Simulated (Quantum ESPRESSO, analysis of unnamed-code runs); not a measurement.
## CaC2 (C2/m):H_i (+1), modes by finite differences (Quantum ESPRESSO)

Aim: the highest vibrational modes at H_i in CaC2 (C2/m), charge +1, from forces under small displacements. Model: a cell of 24 host atoms with 1 H put in.

Program: Quantum ESPRESSO 7.5. Level of theory: Quantum ESPRESSO plane-wave DFT, PBEsol, GBRV 1.5 PBEsol potentials; relaxation and finite-displacement force constants of a defect supercell. Results are calculated unless marked as measured.

### 1. Starting point

The cell holds 25 atoms: 8 Ca, 16 C and 1 H. Its edges and angles: a = 8.256 Å, b = 8.591 Å, c = 8.014 Å, α = 59.5°, β = 90.7°, γ = 56.8°. It derives from CaC2. Nearest the centre at fractional (0.103, 0.736, 0.397): H25 at 0.02 Å, C21 at 1.07 Å, Ca4 at 1.48 Å, C17 at 2.35 Å, C10 at 2.70 Å, C11 at 2.72 Å, Ca3 at 2.93 Å, Ca2 at 2.95 Å. The cell carries charge +1.

The host's cell was relaxed beforehand at this level; the supercell's shortest repeat is 7.6 Å, and it is sampled at the zone centre.

### 2. Relaxation

Harmonic modes want a structure without forces; the start is slightly displaced and has no symmetry.

pw.in

```
&CONTROL
  calculation = 'relax'
  prefix = 'pwscf'
  outdir = './tmp'
  pseudo_dir = './pseudo'
  tprnfor = .true.
  disk_io = 'low'
  nstep = 90
  forc_conv_thr = 0.00047
  etot_conv_thr = 0.0001
/
&SYSTEM
  ibrav = 0
  nat = 25
  ntyp = 3
  ecutwfc = 45
  ecutrho = 360
  nbnd = 80
  occupations = 'smearing'
  smearing = 'fd'
  degauss = 0.00073499
  tot_charge = 1
  nosym = .true.
/
&ELECTRONS
  conv_thr = 3d-08
  electron_maxstep = 100
  mixing_beta = 0.5
/
&IONS
  ion_dynamics = 'bfgs'
/
ATOMIC_SPECIES
Ca    40.0780 ca_pbesol_v1.uspp.F.UPF
C     12.0110 c_pbesol_v1.2.uspp.F.UPF
H      1.0080 h_pbesol_v1.4.uspp.F.UPF
CELL_PARAMETERS angstrom
  -2.1329815487    3.7751227281    7.0262780358
   4.9366657024    0.0000000000    7.0309342278
   7.0696472511    3.7751227281    0.0046561920
ATOMIC_POSITIONS crystal
Ca     0.4773955280    0.2754155219    0.0237915018
Ca     0.4763105683    0.2749702731    0.5218828515
Ca     0.9792395678    0.7731059500    0.0260856176
Ca     0.9789052860    0.7752535076    0.5230410430
Ca     0.0210101541    0.2255310862    0.4752927421
Ca     0.0192428552    0.2263832490    0.9754160686
Ca     0.5210758657    0.7215996020    0.4738003098
Ca     0.5209260335    0.7262571122    0.9740379191
C      0.2400956686    0.3200398718    0.2591615836
C      0.2430687879    0.3226813913    0.7567384994
C      0.7424546251    0.8209665324    0.2556470792
C      0.7448733108    0.8189117845    0.7593420434
C      0.2588476602    0.1743991659    0.2446663575
C      0.2578765913    0.1767521292    0.7425623248
C      0.7599551664    0.6774392770    0.2403473677
C      0.7609294016    0.6738199511    0.7424852531
C      0.3094437925    0.7513086224    0.1985046241
C      0.3060713827    0.7542857325    0.6942246987
C      0.8057282263    0.2532545971    0.1969852362
C      0.8058668873    0.2518145640    0.6998489107
C      0.1947380918    0.7464087327    0.3034210108
C      0.1957422448    0.7447161266    0.8019559694
C      0.6961142665    0.2419349772    0.3084361366
C      0.6964231100    0.2402008203    0.8061472836
H      0.1046040668    0.7375175774    0.3950093752
K_POINTS gamma
```

On the command line:

```bash
$ OMP_NUM_THREADS=1 mpirun -n 4 pw.x -in pw.in > pw.out
```

What it wrote:

```text
[shortened: banners, details of potentials and solvers, and blank lines are left out]
     gamma-point specific algorithms are used
     bravais-lattice index     =            0
     lattice parameter (alat)  =      15.6025  a.u.
     unit-cell volume          =    2531.4396 (a.u.)^3
     number of atoms/cell      =           25
     number of atomic types    =            3
     number of electrons       =       144.00
     number of Kohn-Sham states=           80
     kinetic-energy cutoff     =      45.0000  Ry
     charge density cutoff     =     360.0000  Ry
     scf convergence threshold =      3.0E-08
     mixing beta               =       0.5000
     number of iterations used =            8  plain     mixing
     energy convergence thresh.=      1.0E-04
     force convergence thresh. =      4.7E-04
     Exchange-correlation= SLA  PW   PSX  PSC
                           (   1   4  10   8   0   0   0)
     nstep                     =           90
     crystal axes: (cart. coord. in units of alat)
               a(1) = (  -0.258340   0.457231   0.851000 )
               a(2) = (   0.597913   0.000000   0.851564 )
               a(3) = (   0.856253   0.457231   0.000564 )
     PseudoPot. # 1 for Ca read from file:
     ca_pbesol_v1.uspp.F.UPF
     Pseudo is Ultrasoft + core correction, Zval = 10.0
[...]
PseudoPot. # 2 for C  read from file:
     c_pbesol_v1.2.uspp.F.UPF
     Pseudo is Ultrasoft + core correction, Zval =  4.0
     PseudoPot. # 3 for H  read from file:
     h_pbesol_v1.4.uspp.F.UPF
     Pseudo is Ultrasoft, Zval =  1.0
     atomic species   valence    mass     pseudopotential
     Ca               10.00    40.07800     Ca( 1.00)
     C                 4.00    12.01100     C ( 1.00)
     H                 1.00     1.00800     H ( 1.00)
     No symmetry found
     site n.     atom                  positions (alat units)
         1        Ca     tau(   1) = (   0.0617158   0.2291580   0.6408108  )
         2        Ca     tau(   2) = (   0.4882219   0.4564045   0.6397893  )
         3        Ca     tau(   3) = (   0.2316093   0.4596654   1.4916965  )
         4        Ca     tau(   4) = (   0.6584991   0.6867357   1.4935211  )
[...]
number of k points=     1  Fermi-Dirac smearing, width (Ry)=  0.0007
                       cart. coord. in units 2pi/alat
        k(    1) = (   0.0000000   0.0000000   0.0000000), wk =   2.0000000
     Dense  grid:   145980 G-vectors     FFT dimensions: (  96, 100,  96)
     Smooth grid:    51632 G-vectors     FFT dimensions: (  72,  72,  72)
     starting charge     144.9579, renormalised to     144.0000
     Self-consistent Calculation
     iteration #  1     ecut=    45.00 Ry     beta= 0.50
     total energy              =    -782.80690953 Ry
     estimated scf accuracy    <       4.01761067 Ry
     iteration #  2     ecut=    45.00 Ry     beta= 0.50
     total energy              =    -783.56519810 Ry
     estimated scf accuracy    <       0.14631270 Ry
     iteration #  3     ecut=    45.00 Ry     beta= 0.50
     total energy              =    -783.57713657 Ry
     estimated scf accuracy    <       0.03461936 Ry
[...]
estimated scf accuracy    <       0.00000174 Ry
[... 384 further cycles ...]
     iteration #  6     ecut=    45.00 Ry     beta= 0.50
     total energy              =    -783.75662379 Ry
     estimated scf accuracy    <          2.6E-09 Ry
     iteration #  7     ecut=    45.00 Ry     beta= 0.50
     total energy              =    -783.75662379 Ry
     estimated scf accuracy    <          7.0E-10 Ry
     iteration #  8     ecut=    45.00 Ry     beta= 0.50
     End of self-consistent calculation
          k = 0.0000 0.0000 0.0000 (  6446 PWs)   bands (ev):
   -33.6088 -33.5168 -33.4900 -33.4405 -33.4243 -33.3790 -33.3690 -33.3679
   -14.9094 -14.7837 -14.7651 -14.7300 -14.6961 -14.6729 -14.6723 -14.6563
   -14.6287 -14.6167 -14.5842 -14.5765 -14.5733 -14.5524 -14.5476 -14.5320
   -14.5235 -14.5024 -14.4817 -14.4804 -14.4702 -14.4454 -14.4192 -14.4170
[...]
the Fermi energy is     6.5670 ev
!    total energy              =    -783.75662379 Ry
     estimated scf accuracy    <          1.1E-10 Ry
     smearing contrib. (-TS)   =      -0.00000000 Ry
     internal energy E=F+TS    =    -783.75662379 Ry
     The total energy is F=E-TS. E is the sum of the following terms:
     one-electron contribution =    -242.94555498 Ry
     hartree contribution      =     168.26940962 Ry
     xc contribution           =    -150.43781220 Ry
     ewald contribution        =    -558.64266622 Ry
     convergence has been achieved in   8 iterations
     Forces acting on atoms (cartesian axes, Ry/au):
     atom    1 type  1   force =     0.00029572    0.00003581    0.00006517
     atom    2 type  1   force =    -0.00007188   -0.00015306   -0.00008447
     atom    3 type  1   force =    -0.00011552    0.00009166   -0.00014847
     atom    4 type  1   force =    -0.00009250   -0.00000551   -0.00012743
[...]
Total force =     0.002178     Total SCF correction =     0.000025
     Energy error            =      5.1E-06 Ry
     Gradient error          =      6.8E-04 Ry/Bohr
     number of scf cycles    =  44
     number of bfgs steps    =  42
     energy             old  =    -783.7566186866 Ry
     energy             new  =    -783.7566237900 Ry
     CASE: energy            _new < energy            _old
     new trust radius        =       0.0034288430 bohr
     new conv_thr            =       0.0000000003 Ry
ATOMIC_POSITIONS (crystal)
Ca               0.4797524098        0.2761295448        0.0220205178
Ca               0.4872225947        0.2593789503        0.5358683024
Ca               0.9635824104        0.7818315233        0.0111117460
Ca               0.9553598249        0.8025691304        0.5467519647
[...]
Self-consistent Calculation
     iteration #  1     ecut=    45.00 Ry     beta= 0.50
     total energy              =    -783.75662590 Ry
     estimated scf accuracy    <       0.00000717 Ry
     iteration #  2     ecut=    45.00 Ry     beta= 0.50
     total energy              =    -783.75662679 Ry
     estimated scf accuracy    <       0.00000159 Ry
     iteration #  3     ecut=    45.00 Ry     beta= 0.50
     total energy              =    -783.75662708 Ry
     estimated scf accuracy    <       0.00000046 Ry
[...]
estimated scf accuracy    <       0.00000006 Ry
     iteration #  5     ecut=    45.00 Ry     beta= 0.50
     total energy              =    -783.75662716 Ry
     estimated scf accuracy    <       0.00000002 Ry
     iteration #  6     ecut=    45.00 Ry     beta= 0.50
     total energy              =    -783.75662716 Ry
     estimated scf accuracy    <          1.3E-09 Ry
     iteration #  7     ecut=    45.00 Ry     beta= 0.50
     End of self-consistent calculation
          k = 0.0000 0.0000 0.0000 (  6446 PWs)   bands (ev):
   -33.6091 -33.5162 -33.4900 -33.4402 -33.4238 -33.3787 -33.3688 -33.3674
   -14.9096 -14.7839 -14.7651 -14.7298 -14.6958 -14.6727 -14.6719 -14.6560
   -14.6285 -14.6163 -14.5839 -14.5763 -14.5733 -14.5521 -14.5472 -14.5317
   -14.5233 -14.5022 -14.4814 -14.4800 -14.4699 -14.4451 -14.4190 -14.4165
[...]
the Fermi energy is     6.5666 ev
!    total energy              =    -783.75662716 Ry
     estimated scf accuracy    <          2.1E-10 Ry
     smearing contrib. (-TS)   =      -0.00000000 Ry
     internal energy E=F+TS    =    -783.75662716 Ry
     The total energy is F=E-TS. E is the sum of the following terms:
     one-electron contribution =    -242.94976426 Ry
     hartree contribution      =     168.27216139 Ry
     xc contribution           =    -150.43786338 Ry
     ewald contribution        =    -558.64116090 Ry
     convergence has been achieved in   7 iterations
     Forces acting on atoms (cartesian axes, Ry/au):
     atom    1 type  1   force =     0.00026075    0.00004295    0.00001847
     atom    2 type  1   force =    -0.00003677   -0.00021736   -0.00007295
     atom    3 type  1   force =    -0.00007617    0.00018671   -0.00009900
     atom    4 type  1   force =     0.00009228   -0.00000851    0.00005839
[...]
Total force =     0.001322     Total SCF correction =     0.000033
     Energy error            =      3.4E-06 Ry
     Gradient error          =      4.3E-04 Ry/Bohr
     bfgs converged in  45 scf cycles and  43 bfgs steps
     (criteria: energy <  1.0E-04 Ry, force <  4.7E-04 Ry/Bohr)
     End of BFGS Geometry Optimization
     Final energy             =    -783.7566271585 Ry
Begin final coordinates
ATOMIC_POSITIONS (crystal)
Ca               0.4797524098        0.2761295448        0.0220205178
Ca               0.4872225947        0.2593789503        0.5358683024
Ca               0.9635824104        0.7818315233        0.0111117460
Ca               0.9553598249        0.8025691304        0.5467519647
[...]
End final coordinates
   JOB DONE.
```

Elapsed: 5.8 min, on 4 MPI ranks of Arm Neoverse V1, shared host; peak memory 0.84 GiB; 23 min of CPU time.

Relaxation path (22 of 45):

```tsv
step	energy less that of the first step (eV)
0	0.0000
2	-0.7861
4	-1.5546
6	-1.9336
8	-2.0364
10	-2.1312
13	-2.1827
15	-2.2152
17	-2.2641
19	-2.2877
21	-2.3192
23	-2.3342
25	-2.3443
27	-2.3517
29	-2.3563
31	-2.3600
34	-2.3637
36	-2.3647
38	-2.3655
40	-2.3657
42	-2.3658
44	-2.3659
```

The atoms that moved most (Å):

```tsv
atom	dx	dy	dz	length
H25	-0.586	-0.050	-0.586	0.830
Ca4	0.353	0.001	0.027	0.354
C21	-0.148	-0.004	-0.235	0.278
C11	0.038	0.173	0.110	0.209
C17	0.186	-0.017	-0.001	0.187
C10	0.022	-0.147	0.096	0.177
Ca3	-0.029	-0.116	-0.049	0.129
C16	0.087	-0.002	-0.088	0.124
```

Final coordinates:

```xyz
25
Lattice="-2.1330 3.7751 7.0263 4.9367 0.0000 7.0309 7.0696 3.7751 0.0047" Properties=species:S:1:pos:R:3 pbc="T T T"
Ca    0.4955    1.8943    5.3124
Ca    4.0296    3.8623    5.2495
Ca    1.8829    3.6796   12.2675
Ca    5.7896    5.6707   12.3580
Ca    4.4015    1.8935    1.8422
Ca    7.9296    3.7498    1.7947
Ca    5.7998    3.8149    8.8284
Ca    9.4031    5.6706    8.7414
C     2.8835    1.8881    4.0200
C     6.4463    3.6272    4.0760
C     4.3143    3.9414   11.1001
C     7.8752    5.6550   10.9353
C     2.0095    1.8919    3.1141
C     5.6362    3.8123    3.1304
C     3.4954    3.7522   10.1629
C     7.0397    5.6737   10.0000
C     4.6386    1.9010    7.4561
C     8.0095    3.7482    7.4934
C     0.9386    3.8190    7.4837
C     4.4485    5.6627    7.5054
C     5.2663    1.8766    6.3827
C     8.9581    3.8115    6.6682
C     1.8906    3.7470    6.6629
C     5.3243    5.6704    6.6007
H     5.6240    1.8362    5.3366
```

First to last step the energy falls by 2.366 eV; the largest move, 0.83 Å, is that of H25.

### 3. Displaced atoms

Forces at +u and −u give one row of force constants by a central difference; the threshold is tighter, since small differences of forces are read.

6 atoms, the light atom and those nearest to it (Ca4, C10, C11, C17, C21 and H25) are moved by ±0.015 Å along x, y and z, one at a time: 36 runs. The first:

pw.in

```
&CONTROL
  calculation = 'scf'
  prefix = 'pwscf'
  outdir = './tmp'
  pseudo_dir = './pseudo'
  tprnfor = .true.
  disk_io = 'low'
/
&SYSTEM
  ibrav = 0
  nat = 25
  ntyp = 3
  ecutwfc = 45
  ecutrho = 360
  nbnd = 80
  occupations = 'smearing'
  smearing = 'fd'
  degauss = 0.00073499
  tot_charge = 1
  nosym = .true.
/
&ELECTRONS
  conv_thr = 5d-10
  electron_maxstep = 100
  mixing_beta = 0.5
  startingpot = 'file'
  startingwfc = 'file'
/
ATOMIC_SPECIES
Ca    40.0780 ca_pbesol_v1.uspp.F.UPF
C     12.0110 c_pbesol_v1.2.uspp.F.UPF
H      1.0080 h_pbesol_v1.4.uspp.F.UPF
CELL_PARAMETERS angstrom
  -2.1329815487    3.7751227281    7.0262780358
   4.9366657024    0.0000000000    7.0309342278
   7.0696472511    3.7751227281    0.0046561920
ATOMIC_POSITIONS crystal
Ca     0.4797524098    0.2761295448    0.0220205178
Ca     0.4872225947    0.2593789503    0.5358683024
[... 1 atom line left out ...]
Ca     0.9542984608    0.8036290888    0.5478133288
[... 5 atom lines left out ...]
C      0.2267782054    0.3526125545    0.7340261431
C      0.7682154424    0.8108636913    0.2758216033
[... 5 atom lines left out ...]
C      0.2939892992    0.7665409947    0.2095643004
[... 3 atom lines left out ...]
C      0.1930149231    0.7147084183    0.3040840090
[... 3 atom lines left out ...]
H      0.1103845668    0.6484507350    0.3760113981
K_POINTS gamma
```

What it wrote:

```text
[shortened: banners, details of potentials and solvers, and blank lines are left out]
[banner, memory and clock lines left out]
     gamma-point specific algorithms are used
     bravais-lattice index     =            0
     lattice parameter (alat)  =      15.6025  a.u.
     unit-cell volume          =    2531.4396 (a.u.)^3
     number of atoms/cell      =           25
     number of atomic types    =            3
     number of electrons       =       144.00
     number of Kohn-Sham states=           80
     kinetic-energy cutoff     =      45.0000  Ry
     charge density cutoff     =     360.0000  Ry
     scf convergence threshold =      5.0E-10
     mixing beta               =       0.5000
     number of iterations used =            8  plain     mixing
     Exchange-correlation= SLA  PW   PSX  PSC
                           (   1   4  10   8   0   0   0)
     crystal axes: (cart. coord. in units of alat)
               a(1) = (  -0.258340   0.457231   0.851000 )
[...]
The initial density is read from file :
     ./tmp/pwscf.save/charge-density
     Self-consistent Calculation
     iteration #  1     ecut=    45.00 Ry     beta= 0.50
     total energy              =    -783.74201931 Ry
     estimated scf accuracy    <       0.05171749 Ry
     iteration #  2     ecut=    45.00 Ry     beta= 0.50
[...]
total energy              =    -783.75656732 Ry
     estimated scf accuracy    <          5.9E-09 Ry
     iteration # 12     ecut=    45.00 Ry     beta= 0.50
[...]
k = 0.0000 0.0000 0.0000 (  6446 PWs)   bands (ev):
   -33.6046 -33.5168 -33.4894 -33.4420 -33.4255 -33.3788 -33.3691 -33.3676
[...]
the Fermi energy is     6.5653 ev
!    total energy              =    -783.75656733 Ry
     estimated scf accuracy    <          2.0E-10 Ry
[...]
convergence has been achieved in  12 iterations
     Forces acting on atoms (cartesian axes, Ry/au):
     atom    1 type  1   force =     0.00007017    0.00004420   -0.00010326
[...]
Total force =     0.004944     Total SCF correction =     0.000037
```

Run time: 11 s. Hardware: 4 MPI ranks; peak memory 0.78 GiB; 42 s of CPU time.

Force on H25 when it is itself moved (eV/Å):

```tsv
move	Fx	Fy	Fz
−x	0.0963	-0.0102	-0.1347
+x	-0.1078	-0.0086	0.1268
−y	-0.0042	0.0021	0.0108
+y	-0.0027	-0.0202	-0.0134
−z	-0.1262	0.0018	0.3685
+z	0.1359	-0.0224	-0.4109
```

The 36 runs took 5.8 min together.

### 4. The modes

The force constants among the moved atoms are symmetrised, corrected on the diagonal by the sum over all atoms, weighted by the masses and diagonalised.

Frequencies (cm⁻¹): 137, 159, 182, 192, 203, 239, 240, 250, 268, 271, 297, 308, 575, 989, 1353, 1357, 1876, 2995.

The highest, neighbours within 1.3 cm⁻¹ together:

```tsv
mode (cm⁻¹)	modes	mostly on	share
2995	1	H25	0.83
1876	1	2 C atoms	0.87
1357	1	2 C atoms	1.00
1353	1	2 C atoms	1.00
989	1	H25	0.94
575	1	H25	0.52
308	1	2 C atoms	0.86
297	1	4 C atoms	0.94
```

With one mass changed (modes that lie mostly on that atom and can be followed):

```tsv
atom	new mass (u)	mode (cm⁻¹)	with the new mass (cm⁻¹)	old over new
H25	2.014	2995	2364	1.267
H25	2.014	989	721	1.372
```

### 5. Outcome

```json
{
 "atoms displaced": "6",
 "highest modes": "2995, 1876, 1357, 1353 cm⁻¹",
 "highest mode lies on": "H25, share 0.83"
}
```

In words: The highest mode lies at 2995 cm⁻¹, with a share of 0.83 on H25. In the relaxed cell the nearest neighbours of H25 are C21 at 1.11 Å, C11 at 2.25 Å and Ca4 at 2.30 Å. A mass of 2.01 u on H25 moves the 2995 cm⁻¹ mode to 2364 cm⁻¹, a ratio of 1.267 against 1.414 for the atom alone on a fixed wall. The host's spectrum isn't part of this session; modes inside it are discrete here only because the other atoms are held. The runs told in this session's steps took 12 min of wall time together, on 4 MPI ranks. Limits: harmonic modes at zero temperature, one cell at the zone centre, and PBEsol's own bond lengths, which move frequencies by a few per cent; hydrogen in a bridge or a short hydrogen bond is strongly anharmonic, and modes on the outer displaced atoms depend on the cut.

[Logs are printed without paths, hosts, clocks, repeated set-up lines and the standing remarks that a program may print on its own settings, such as how far it seeks lower states.]

[Hosts, paths, dates, database ids (printed as entryN), source tags and the programs' standing remarks are cut or masked in the printed files.]
